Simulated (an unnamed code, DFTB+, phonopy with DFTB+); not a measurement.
## ZnPt (P4/mmm): cheap methods against DFT phonons

What does a cheap method lose on the vibrations of ZnPt (P4/mmm)?

Method: DFT PBEsol, scalar-relativistic, plane waves, PAW (first level), in the unnamed code.

## (1) Starting point

It takes space group P4/mmm (No. 123, tetragonal). The conventional cell has a = 2.864 Å, b = 2.864 Å, c = 3.510 Å, α = 90.00°, β = 90.00°, γ = 90.00°. Nearest to Zn lie 8 Pt at 2.68 Å and 4 Zn at 2.86 Å. Nearest to Pt lie 8 Zn at 2.68 Å and 4 Pt at 2.86 Å. Farther neighbours are not listed.

## (2) A probe with smearing

A cheap run with smearing and empty bands tells whether the crystal has a gap, which sets the smearing width and the k meshes later on.

The input, input.yaml:

```yaml
crystal:
  lattice:
    - [2.864, 0.0, 0.0]
    - [0.0, 2.864, 0.0]
    - [0.0, 0.0, 3.51]
  atoms:
    - { symbol: Zn, position: [0.5, 0.5, 0.5] }
    - { symbol: Pt, position: [0.0, 0.0, 0.0] }
kpoints:
  mp_grid: { grid: [6, 6, 6] }
hamiltonian:
  xc: pbesol
scf:
  occupations: { method: gaussian, width: 0.1 }
output:
  forces: true
  stress: true
  eigenvalues: true
```

Started as:

```console
$ dft run input.yaml --threads 2 --pin off --max-ram 5120MiB --backend cpu --events-out ev --progress --plain --runs-dir out
```

Numbers of over 12 decimals in the logs are rounded to 6 here.

The log of the run:

```text
Engine: dft, x86_64-unknown-linux-gnu
Pseudopotentials: kind: paw
Pseudopotential: Zn, paw, valence charge 12, recommended cutoff 420 eV (normal), Zn.paw
Pseudopotential: Pt, paw, valence charge 18, recommended cutoff 420 eV (normal), Pt.paw
Functional definition: PBEsol
  exchange = pbesol_x
  correlation = pbesol_c
Crystal: 2 atoms, lattice volume = 28.791 Å³
Basis set: ecut = 420 eV, 559 PW (Γ), exchange–correlation on 40×40×48 points (8 copies of the dense FFT grid, shifted against one another)
Bands: 19, of which v1, the nominal top of the filled ones, is band 15 counted from 1 (14 counted from 0)
Symmetry: 16 space group operations
Space group: P4/mmm (ITA 123), of the structure as read, at distance tolerance 3.1e-5 Å
k-points: 40 of 216
Non-local potential: Zn, projectors of the file, l = 0: 2, l = 1: 2, l = 2: 3, l = 3: 1
Non-local potential: Pt, projectors of the file, l = 0: 3, l = 1: 2, l = 2: 2, l = 3: 1
[...]
E_ewald      = -3929.059090
  E_core_change = 1.084336  (= ΣΔE_core)
  E_smearing   = -0.004503  (= −TS)
  E_closure    = -0.000000  (closes the sum)
  Σ components = -15665.848157   (vs F -15665.848157, Δ=0.00e0)
--- Forces (eV/Å), atoms counted from 1 ---
  atom   1  Zn     0.00000000    -0.00000000    -0.00000000
  atom   2  Pt    -0.00000000     0.00000000     0.00000000
  max |Σ_I F_I| component: 2.50e-29 eV/Å
--- Stress (GPa, compression-positive) ---
       -6.573272      -0.000000      -0.000000
       -0.000000      -6.573272      -0.000000
       -0.000000      -0.000000      -4.637385
  P = ⅓ Tr σ = -5.9280 GPa (-59.280 kbar)
--- Band table (eV; the first three rows and the last of 40) ---
  k-point 0: bands = [... 11 lower, 13.7886, 16.2430, 16.2430, 16.7934, 20.1707, 26.0886, 26.0886, 26.6104]
  k-point 1: bands = [... 11 lower, 13.6298, 15.9968, 15.9968, 16.7754, 18.5100, 26.8598, 26.8598, 28.9684]
  k-point 2: bands = [... 11 lower, 12.8903, 15.5478, 15.5478, 16.4732, 16.7392, 28.8675, 28.8675, 30.4743]
  k-point 39: bands = [... 11 lower, 12.6644, 16.4662, 17.9040, 20.4754, 22.8456, 22.8456, 23.2560, 24.6968]
[key lines of the parts left out:]
SCF converged after 6 iterations
Free energy (F): -15665.848157 eV
Fermi energy:    17.885889 eV
```

Wall time 2.7 s (2 threads of Intel Xeon Platinum 8488C (Sapphire Rapids), shared host); peak memory 0.35 GiB; 3.4 s of CPU time.

Numbers from this step:

| Property | Result |
| --- | --- |
| pressure | -5.928 GPa |
| volume per atom | 14.40 Å³ |
| gap on the k-mesh | 0 eV |

No gap opens on this mesh, so smearing is kept; the start stands at -5.9 GPa.

## (3) Relaxing the cell and atoms

Harmonic phonons need atoms free of forces, and the cell at zero pressure is wanted, so the reference level first brings cell and atoms to rest.

input.yaml, the sections that differ from step 2:

```yaml
kpoints:
  mp_grid: { grid: [12, 12, 10] }
relax:
  adjacent_minimum: "off"
  f_tol: 0.005
  max_steps: 80
  cell: { stress_tol: 0.05 }
# crystal, hamiltonian, scf, output: as in step 2
```

The log of the run:

```text
[...]
Crystal: 2 atoms, lattice volume = 28.791 Å³
Basis set: ecut = 420 eV, 559 PW (Γ), exchange–correlation on 40×40×48 points (8 copies of the dense FFT grid, shifted against one another)
Bands: 19, of which v1, the nominal top of the filled ones, is band 15 counted from 1 (14 counted from 0)
Symmetry: 16 space group operations
[...]
k-points: 168 of 1440
[...]
SCF iter   1: F=—  HF=-15665.855227 eV  |F-HF|=—  |Δ(HF+E_count)|=         —  Δρ=8.83e-3  dr2=2.34e-2  ethr=1.77e-3  ⟨swp⟩=4.9  Hψ=13619  notcnv=0
[...]
SCF iter   6: F=-15665.849935 eV  HF=-15665.849935 eV  |F-HF|=9.92e-9  |Δ(HF+E_count)|=   1.87e-7  Δρ=1.25e-5  dr2=2.33e-8  ethr=3.33e-10  ⟨swp⟩=5.3  Hψ=14018  notcnv=0
SCF 1 converged in 6 iterations: F = -15665.849935 eV  dr2 = 2.33e-8
[...]
relax step   1: F+E_penalty+E_count = -15665.84993499 eV  Δ(F+E_penalty+E_count) = +0.000e0 eV  max|allowed force component| = 1.567e-28 eV/Å  Δτ_max = 0.0000 Å  P = -5.847 GPa  Ω = 28.791 Å³  (6 SCF iters, dr2 threshold 1.00e-7 eV, accepted)
[...]
relax step   2: F+E_penalty+E_count = -15665.86117896 eV  Δ(F+E_penalty+E_count) = -1.124e-2 eV  max|allowed force component| = 8.875e-31 eV/Å  Δτ_max = 0.0000 Å  P = +3.868 GPa  Ω = 27.419 Å³  energy of the carried Pulay correction = +9.589e-4 eV  (6 SCF iters, dr2 threshold 2.00e-7 eV, accepted)
[...]
relax step   4: F+E_penalty+E_count = -15665.86715389 eV  Δ(F+E_penalty+E_count) = -7.514e-5 eV  max|allowed force component| = 1.085e-30 eV/Å  Δτ_max = 0.0000 Å  P = -0.030 GPa  Ω = 27.913 Å³  energy of the carried Pulay correction = +6.056e-4 eV  (6 SCF iters, dr2 threshold 2.00e-7 eV, accepted)
[...]
relax step   6: F+E_penalty+E_count = -15665.86654564 eV  Δ(F+E_penalty+E_count) = +6.181e-4 eV  max|allowed force component| = 2.268e-30 eV/Å  Δτ_max = 0.0000 Å  P = +0.004 GPa  Ω = 27.907 Å³  stress off target by 4.90e-3 GPa  SCF on the basis re-selected at this cell (its energy is not comparable with the rows above)  (6 SCF iters)
basis re-selected at this cell: Δ(F+E_penalty+E_count) = +6.181e-4 eV, ΔP = +0.002 GPa vs the last step (what re-selecting the basis moved, of the pressure what is left beyond the Pulay correction that the steps carried, after the strain that the cell walked since its last selection, with what the two solves' SCF thresholds leave and, on support functions, any second-order correction that the steps lacked; it is no m [...]
SCF converged after 6 iterations
Free energy (F): -15665.866546 eV
[...]
Internal energy: -15665.864775 eV  (E = F + TS)
E sigma→0 (E₀):  -15665.865660 eV
Entropy (-TS):   -0.001771 eV (-0.885 meV/atom)
Fermi energy:    18.516563 eV
[...]
--- Stress (GPa, compression-positive) ---
        0.004900      -0.000000      -0.000000
       -0.000000       0.004900       0.000000
       -0.000000       0.000000       0.000714
  P = ⅓ Tr σ = 0.0035 GPa (0.035 kbar)
--- Band table (eV; the first three rows and the last of 168) ---
  k-point 0: bands = [... 11 lower, 14.4256, 16.9703, 16.9703, 17.5551, 20.9181, 26.9244, 26.9244, 27.7216]
  k-point 1: bands = [... 11 lower, 14.3717, 16.8665, 16.8665, 17.5475, 20.1927, 27.2223, 27.2223, 28.6981]
  k-point 2: bands = [... 11 lower, 14.1736, 16.6079, 16.6079, 17.5274, 18.7734, 28.0612, 28.0612, 30.8795]
  k-point 167: bands = [... 11 lower, 13.1921, 17.1954, 18.7317, 21.3098, 23.6909, 23.6909, 24.0487, 25.6647]
--- Relaxed structure (5 steps of the walk, 5 accepted, 1 SCFs on fresh bases) ---
  F+E_penalty+E_count = -15665.86654564 eV   max|allowed force component| = 2.268e-30 eV/Å   (the final SCF, on the basis selected at the relaxed cell)
  cell:  # Å, volume = 27.9075 Å³
    - [2.835568, 0, 0]
    - [0, 2.835568, 0]
    - [0, 0, 3.470888]
  atoms:
    - { symbol: Zn, position: [0.5, 0.5, 0.500000] }
    - { symbol: Pt, position: [0, 0, 0] }
```

Wall time 17 s (2 threads); peak memory 0.47 GiB.

Relaxation path:

```tsv
step	energy less that of the first step (eV)	largest force component (eV/Å)	pressure (GPa)	volume (Å³)
1	0.0000	0.0000	-5.85	28.79
2	-0.0112	0.0000	3.87	27.42
3	-0.0171	0.0000	-0.27	27.95
4	-0.0172	0.0000	-0.03	27.91
5	-0.0172	0.0000	0.00	27.91
6*	-0.0166	0.0000	0.00	27.91
```

Relaxation steps marked * repeat the geometry before them on a plane-wave basis chosen anew for their cell, so energy and pressure can jump there.

Forces are held to the 16 operations that the run works with; a distortion that breaks them can't arise in this run.

```tsv
conventional cell, symmetrised	before	after	change
a (Å)	2.864	2.836	-1.0 %
b (Å)	2.864	2.836	-1.0 %
c (Å)	3.510	3.471	-1.1 %
volume (Å³/atom)	14.40	13.95	-3.1 %
```

The relaxed structure:

```xyz
2
Lattice="2.8356 0.0000 0.0000 0.0000 2.8356 0.0000 0.0000 0.0000 3.4709" Properties=species:S:1:pos:R:3 pbc="T T T"
Zn    1.4178    1.4178    1.7354
Pt    0.0000    0.0000    0.0000
```

Worked out from the results:

```
pressure        : 0.003505 GPa
volume per atom : 13.95 Å³
```

## (4) Tight relaxation

Linear response wants forces and stress near zero, so the relaxation is tightened. Mesh or smearing change with it, which can move the cell a little.

The input, input.yaml:

```yaml
crystal:
  lattice:
    - [2.8355684028, 0.0, 0.0]
    - [0.0, 2.8355684028, 0.0]
    - [0.0, 0.0, 3.4708876201]
  atoms:
    - { symbol: Zn, position: [0.5, 0.5, 0.5] }
    - { symbol: Pt, position: [0.0, 0.0, 0.0] }
kpoints:
  mp_grid: { grid: [12, 12, 12] }
hamiltonian:
  xc: pbesol
scf:
  occupations: { method: methfessel_paxton, width: 0.15 }
output:
  forces: true
  stress: true
  eigenvalues: true
relax:
  adjacent_minimum: "off"
  f_tol: 0.001
  max_steps: 60
  cell: { stress_tol: 0.01 }
```

The log of the run:

```text
[...]
Crystal: 2 atoms, lattice volume = 27.907 Å³
Basis set: ecut = 420 eV, 543 PW (Γ), exchange–correlation on 40×40×48 points (8 copies of the dense FFT grid, shifted against one another)
Bands: 19, of which v1, the nominal top of the filled ones, is band 15 counted from 1 (14 counted from 0)
Symmetry: 16 space group operations
[...]
k-points: 196 of 1728
[...]
SCF iter   1: F=—  HF=-15665.870917 eV  |F-HF|=—  |Δ(HF+E_count)|=         —  Δρ=8.66e-3  dr2=2.16e-2  ethr=1.77e-3  ⟨swp⟩=4.9  Hψ=15702  notcnv=0
[...]
SCF iter   6: F=-15665.865965 eV  HF=-15665.865965 eV  |F-HF|=7.41e-9  |Δ(HF+E_count)|=   1.44e-7  S|Δr|=    0.00e0  Δρ=1.06e-5  dr2=1.61e-8  ethr=3.33e-10  ⟨swp⟩=5.2  Hψ=16203  notcnv=0
SCF 1 converged in 6 iterations: F = -15665.865965 eV  dr2 = 1.61e-8
[...]
relax step   1: F+E_penalty+E_count = -15665.86596528 eV  Δ(F+E_penalty+E_count) = +0.000e0 eV  max|allowed force component| = 3.155e-30 eV/Å  Δτ_max = 0.0000 Å  P = +0.010 GPa  Ω = 27.907 Å³  (6 SCF iters, dr2 threshold 1.00e-7 eV, accepted)
[...]
relax step   2: F+E_penalty+E_count = -15665.86606016 eV  Δ(F+E_penalty+E_count) = -9.488e-5 eV  max|allowed force component| = 1.262e-29 eV/Å  Δτ_max = 0.0000 Å  P = -0.076 GPa  Ω = 27.914 Å³  energy of the carried Pulay correction = -7.016e-6 eV  (3 SCF iters, dr2 threshold 1.84e-7 eV, accepted)
[...]
relax step   5: F+E_penalty+E_count = -15665.86608017 eV  Δ(F+E_penalty+E_count) = -1.548e-6 eV  max|allowed force component| = 1.262e-29 eV/Å  Δτ_max = 0.0000 Å  P = +0.000 GPa  Ω = 27.902 Å³  energy of the carried Pulay correction = +1.024e-6 eV  (3 SCF iters, dr2 threshold 2.07e-9 eV, accepted)
[...]
relax step   6: F+E_penalty+E_count = -15665.86607307 eV  Δ(F+E_penalty+E_count) = +7.096e-6 eV  max|allowed force component| = 8.283e-30 eV/Å  Δτ_max = 0.0000 Å  P = +0.001 GPa  Ω = 27.902 Å³  stress off target by 1.08e-3 GPa  SCF on the basis re-selected at this cell (its energy is not comparable with the rows above)  (5 SCF iters)
[...]
SCF converged after 5 iterations
Stability not checked: this state was not tested for a lower state beside it, because cold or Methfessel-Paxton smearing, or corrected tetrahedra, fill the levels in a way that the test cannot read (fill_not_monotonic; see scf.lower_state_search)
Free energy (F): -15665.866073 eV
[...]
Internal energy: -15665.866394 eV  (E = F + TS)
E sigma→0 (E₀):  -15665.866153 eV
Entropy (-TS):   0.000321 eV (0.160 meV/atom)
Fermi energy:    18.480856 eV
[...]
--- Stress (GPa, compression-positive) ---
        0.001079       0.000000       0.000000
        0.000000       0.001079       0.000000
        0.000000       0.000000      -0.000578
  P = ⅓ Tr σ = 0.0005 GPa (0.005 kbar)
--- Band table (eV; the first three rows and the last of 196) ---
  k-point 0: bands = [... 11 lower, 14.4395, 16.9720, 16.9720, 17.5436, 20.9946, 26.8748, 26.8748, 27.8074]
  k-point 1: bands = [... 11 lower, 14.4038, 16.8976, 16.8976, 17.5380, 20.4650, 27.0846, 27.0846, 28.5121]
  k-point 2: bands = [... 11 lower, 14.2791, 16.7018, 16.7018, 17.5230, 19.3227, 27.6855, 27.6855, 30.1865]
  k-point 195: bands = [... 11 lower, 13.1894, 17.2157, 18.7146, 21.2982, 23.6897, 23.6897, 24.0417, 25.7002]
--- Relaxed structure (5 steps of the walk, 4 accepted, 1 SCFs on fresh bases) ---
[...]
cell:  # Å, volume = 27.9019 Å³
    - [2.839701, 0, 0.0]
    - [0, 2.839701, 0.0]
    - [0.0, 0.0, 3.460105]
  atoms:
    - { symbol: Zn, position: [0.5, 0.5, 0.5] }
    - { symbol: Pt, position: [0, 0, 0.0] }
```

Elapsed: 18 s, on 2 threads; peak memory 0.47 GiB.

The steps of the relaxation:

```tsv
step	energy less that of the first step (eV)	largest force component (eV/Å)	pressure (GPa)	volume (Å³)
1	0.0000	0.0000	0.01	27.91
2	-0.0001	0.0000	-0.08	27.91
3	-0.0001	0.0000	0.17	27.88
4	-0.0001	0.0000	-0.01	27.90
5	-0.0001	0.0000	0.00	27.90
6*	-0.0001	0.0000	0.00	27.90
```

Relaxation steps marked * repeat the geometry before them on a plane-wave basis chosen anew for their cell, so energy and pressure can jump there. Relaxation step 3 was tried and not accepted.

Forces are held to the 16 operations that the run works with; a distortion that breaks them can't arise in this run.

```tsv
conventional cell, symmetrised	before	after	change
a (Å)	2.836	2.840	+0.1 %
b (Å)	2.836	2.840	+0.1 %
c (Å)	3.471	3.460	-0.3 %
volume (Å³/atom)	13.95	13.95	-0.0 %
```

Final coordinates:

```xyz
2
Lattice="2.8397 0.0000 0.0000 0.0000 2.8397 0.0000 0.0000 0.0000 3.4601" Properties=species:S:1:pos:R:3 pbc="T T T"
Zn    1.4199    1.4199    1.7301
Pt    0.0000    0.0000    0.0000
```

Numbers from this step:

```
pressure : 5.27e-4 GPa
```

The pressure is down to 5.3e-4 GPa, small enough for phonons.

(Continued in part 2 of 3.)

[Host names and launcher messages were left out of these logs when they were recorded.]

[Logs are printed without paths, hosts, clocks, repeated set-up lines and the standing remarks that a program may print on its own settings, such as how far it seeks lower states.]

[Hosts, paths, dates, database ids (printed as entryN), source tags and the programs' standing remarks are cut or masked in the printed files.]
